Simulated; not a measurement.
# Longitudinal phonon frequencies of GaP at X from the elastic constant C₁₁

Zinc-blende GaP has an indirect gap: the top of the valence band lies at the zone centre and the bottom of the conduction band close to X. Light absorption and emission at the band edge therefore involve phonons of short wavelength, whose frequencies set the energies of the phonon-assisted lines. Elastic constants describe the opposite limit, waves much longer than the cell. We ask which frequencies at X they can supply if only neighbouring atomic planes are coupled.

## The chain of planes

For a wave vector along [100], all atoms of a (100) plane have the same phase, so each plane moves rigidly. Planes of Ga and P alternate at a spacing $d=a/4$.

The fourfold rotation-inversion axis through each atom keeps longitudinal motion separate from transverse motion. It also exchanges the two sides of a plane, so a longitudinal displacement meets the same spring $K$ on both sides. We count $K$ and the masses per atom of a plane. In the harmonic approximation, with neighbouring planes only,

$$M_j\ddot u_j=K\,(u_{j+1}+u_{j-1}-2u_j),$$

where $M_j$ is alternately $M_1$ (Ga) and $M_2$ (P). Plane waves with amplitudes $A_1$ and $A_2$ give

$$(2K-M_1\omega^2)A_1=2K\cos(qd)\,A_2,\qquad (2K-M_2\omega^2)A_2=2K\cos(qd)\,A_1,$$

and hence

$$\omega^2=K\left(\frac1{M_1}+\frac1{M_2}\right)\pm K\sqrt{\left(\frac1{M_1}+\frac1{M_2}\right)^2-\frac{4\sin^2(qd)}{M_1M_2}}.$$

At X, $q=\pi/2d$ and the cosine vanishes. One sublattice rests while the other vibrates:

$$\omega=\sqrt{2K/M_1}\quad\text{or}\quad\omega=\sqrt{2K/M_2}.$$

The spring follows from a uniform strain $\varepsilon$ along [100]. Each spring stretches by $\varepsilon d$ and acts on an area $v/2d$, where $v$ is the volume of the primitive cell. The stress is $2Kd^2\varepsilon/v$, so

$$C=\frac{2Kd^2}{v},\qquad K=\frac{Cv}{2d^2}.$$

The lateral dimensions stay fixed in this wave, so the modulus is $C_L=C_{11}$.

## Why the transverse modes do not follow

The two bonds from an atom to the plane on one side lie in a different plane from the two bonds on the other side. A displacement along [011] therefore meets two unequal springs, $K_a$ and $K_b$. In a static shear with relaxed ions the same force $F$ passes through both, and their extensions $F/K_a+F/K_b$ add up. Thus $C_{44}$ fixes only $1/K_a+1/K_b$. The squares of the two transverse frequencies at X, however, add up to $(K_a+K_b)(1/M_1+1/M_2)$, which needs the springs separately. The longitudinal pair is all that the elastic constants determine.

## Numbers for GaP

| quantity | symbol | value | unit | origin |
| --- | --- | --- | --- | --- |
| elastic constant C₁₁, ions relaxed, 0 K | $C_{11}$ | 142.5 | GPa | computed [1] |
| elastic constant C₁₂, ions relaxed, 0 K | $C_{12}$ | 63.96 | GPa | computed [1] |
| elastic constant C₄₄, ions relaxed, 0 K | $C_{44}$ | 71.04 | GPa | computed [1] |
| cubic lattice constant | $a$ | 5.3913 | Å | computed [1] |
| mass of Ga | $M_1$ | 69.723 | u | tabulated atomic mass (natural abundance) |
| mass of P | $M_2$ | 30.974 | u | tabulated atomic mass (natural abundance) |

[1] Computed: unnamed code, DFT LDA, scalar-relativistic, plane waves, PAW.

Constants: $u$ = 1.6605×10⁻²⁷ kg; $c$ = 2.9979×10⁸ m/s.

The plane spacing and the cell volume are

$$d=\frac{5.3913\ \text{Å}}{4}=1.348\ \text{Å},\qquad v=\frac{(5.3913\ \text{Å})^3}{4}=39.18\ \text{Å}^3.$$

With $C_L=142.5$ GPa, the long-wave limit of the acoustic branch is sound of velocity $v_L=\sqrt{C_L/\rho}$, where $\rho=(M_1+M_2)/v$:

$$v_L=\sqrt{\frac{142.5\times10^{9}\times39.18\times10^{-30}}{(69.723+30.974)\times1.6605\times10^{-27}}}\ \text{m/s}=5778\ \text{m/s}.$$

The chain has the same limit: for small $q$ its lower branch becomes $\omega^2=2Kd^2q^2/(M_1+M_2)$, which is $C_Lq^2/\rho$ once $K$ is inserted.

The longitudinal spring is

$$K_L=\frac{142.5\times10^{9}\times39.18\times10^{-30}}{2\times(1.348\times10^{-10})^2}\ \text{N/m}=153.6\ \text{N/m}.$$

Division of $\omega$ by $2\pi c$ gives a wavenumber in m⁻¹, and a further factor of 100 converts it to cm⁻¹. For the mode in which Ga moves,

$$\omega=\sqrt{\frac{2\times153.6}{69.723\times1.6605\times10^{-27}}}\ \text{s}^{-1}=5.151\times10^{13}\ \text{s}^{-1},$$

$$\tilde\nu_{LA}=\frac{5.151\times10^{13}}{2\pi\times2.9979\times10^{8}\times100}\ \text{cm}^{-1}=273.5\ \text{cm}^{-1}.$$

For the mode in which P moves,

$$\omega=\sqrt{\frac{2\times153.6}{30.974\times1.6605\times10^{-27}}}\ \text{s}^{-1}=7.728\times10^{13}\ \text{s}^{-1},$$

$$\tilde\nu_{LO}=\frac{7.728\times10^{13}}{2\pi\times2.9979\times10^{8}\times100}\ \text{cm}^{-1}=410.3\ \text{cm}^{-1}.$$

| step | symbol | value | unit |
| --- | --- | --- | --- |
| spacing of neighbouring planes | $d$ | 1.348 | Å |
| volume of the primitive cell | $v$ | 39.18 | Å³ |
| modulus of the longitudinal wave along [100] | $C_L$ | 142.5 | GPa |
| longitudinal sound velocity | $v_L$ | 5778 | m/s |
| longitudinal spring between neighbouring planes | $K_L$ | 153.6 | N/m |
| longitudinal acoustic frequency at X | $\tilde\nu_{LA}$ | 273.5 | cm⁻¹ |
| longitudinal optical frequency at X | $\tilde\nu_{LO}$ | 410.3 | cm⁻¹ |

## Against the full phonon calculation and a measurement

The fuller calculation obtains the phonons at X directly by linear response in density functional theory (LDA).

All computed frequencies at X (computed: unnamed code, DFT LDA, scalar-relativistic, plane waves, PAW):

| mode | frequency (cm⁻¹) |
| --- | --- |
| 1 | 101.5 |
| 2 | 101.5 |
| 3 | 251.2 |
| 4 | 362.1 |
| 5 | 362.1 |
| 6 | 366.9 |

Symmetry makes the transverse modes degenerate in pairs, so the two single frequencies are the longitudinal ones.

| quantity | estimate | reference | unit | estimate less reference |
| --- | --- | --- | --- | --- |
| lower longitudinal mode at X, against the phonon calculation at that wavevector | 273.5 | 251.2 (a) | cm⁻¹ | +22 (+8.9 %) |
| upper longitudinal mode at X, against the phonon calculation at that wavevector | 410.3 | 366.9 (a) | cm⁻¹ | +43.4 (+11.8 %) |
| lower longitudinal mode at X, against measurement (LA at X) | 273.5 | 249 (b) | cm⁻¹ | +24 (+9.8 %) |

(a) Full calculation, as in [1].

(b) Measured: "Optical response of (InGa)(AsSb)/GaAs quantum dots embedded in a GaP matrix" (2019, arXiv:1906.09842); quoted experimental phonon frequency; bulk GaP; Literature experimental value quoted in a table; measurement temperature not given.

The chain is too high for both modes, by 8.9 % for the lower and 11.8 % for the upper. The measured value is a literature figure for bulk GaP, quoted without a temperature in a 2019 paper on quantum dots (arXiv:1906.09842). It lies within about one per cent of the computed phonon, so the chain misses both references by nearly the same amount.

The runs behind the computed values (settings):

| task | program | k mesh | q mesh or supercell | cutoff | occupations | volume an atom (Å³) | gap on the mesh (eV) |
| --- | --- | --- | --- | --- | --- | --- | --- |
| elastic | unnamed code | 8×8×8 | none | 420 eV | gaussian 0.02 eV | 19.588 | 1.43 |
| phonons by linear response | unnamed code | 8×8×8 | 4×4×4 | 420 eV | fixed | 19.588 | 1.43 |

The elastic and phonon runs share the functional, volume, cutoff and k mesh. Their different occupations hardly matter with a gap of 1.43 eV. This leaves the range of the coupling as the main suspect, and the chain itself shows how it acts.

Let $K_1$ and $K_3$ now join a plane to its first and third neighbours, and let $K_{\mathrm{Ga}}$ and $K_{\mathrm P}$ join successive planes of the same kind. Under uniform strain the energy of a spring grows as the square of its length. Counting the springs in a cell gives

$$K_L=K_1+2K_{\mathrm{Ga}}+2K_{\mathrm P}+9K_3.$$

In the Ga mode at X, the P planes rest and successive Ga planes move oppositely, so $M_1\omega^2=2K_1+4K_{\mathrm{Ga}}+2K_3$. The excess stiffness in the estimate is therefore

$$2K_L-M_1\omega^2=4K_{\mathrm P}+16K_3,$$

and for the P mode it is $4K_{\mathrm{Ga}}+16K_3$. Springs between the moving planes themselves cancel from the error.

Both excesses are positive, roughly a sixth and a fifth of $2K_L$. The full phonon calculation shows that $K_3$ is close to zero and that the springs between like planes, each roughly a tenth of $K_L$, account for nearly the whole miss. The error of the P mode is the larger one because $K_{\mathrm{Ga}}$ is somewhat stiffer than $K_{\mathrm P}$.

## The limiting input

Since $v=16d^3$, the spring is $K_L=2aC_{11}$, and both frequencies scale as $\sqrt{aC_{11}/M}$, with $M$ the mass of the moving atom. The masses and the lattice constant are the safer inputs; $C_{11}$ is the least certain of them. An error of ten per cent in it shifts both frequencies by about five per cent.

No change of $C_{11}$ can repair both modes, however. The chain fixes their ratio at $\sqrt{M_1/M_2}$, or 1.500 from the two estimates. The full calculation gives a smaller ratio, since the chain overestimates the upper mode by more than the lower one. For GaP the elastic estimate is good to roughly ten per cent for the longitudinal pair, and a better elastic constant would not remove the error caused by more distant planes.

Wall times in the study that this comes from, which may hold more runs than are used here (LDA, GaP, 2 atoms, k-mesh 8×8×8), on shared hosts:

| run | cutoff | q-mesh | hardware | runs | wall time |
| --- | --- | --- | --- | --- | --- |
| cell relaxation | 420 eV | – | 4 threads of Arm Neoverse V2 | 2 | 1.1 to 2.5 s each |
| DFPT phonons | 420 eV | 4×4×4 | 4 threads of Arm Neoverse V2 | 1 | 51 s |
| cell relaxation | 420 eV | – | 4 threads of Arm Neoverse N1 | 1 | 5.8 s |
| elastic constants | 420 eV | – | 4 threads of Arm Neoverse N1 | 2 | 18 to 19 s each |
| cell relaxation | 290 eV | – | 4 threads of Arm Neoverse N1 | 1 | 8.7 s |
| elastic constants | 290 eV | – | 4 threads of Arm Neoverse N1 | 1 | 12 s |
| cell relaxation (altered settings) | 420 eV | – | 4 threads of Arm Neoverse N1 | 1 | 5.9 s |

[Starting structures of one or more of these runs were taken from the Crystallography Open Database.]
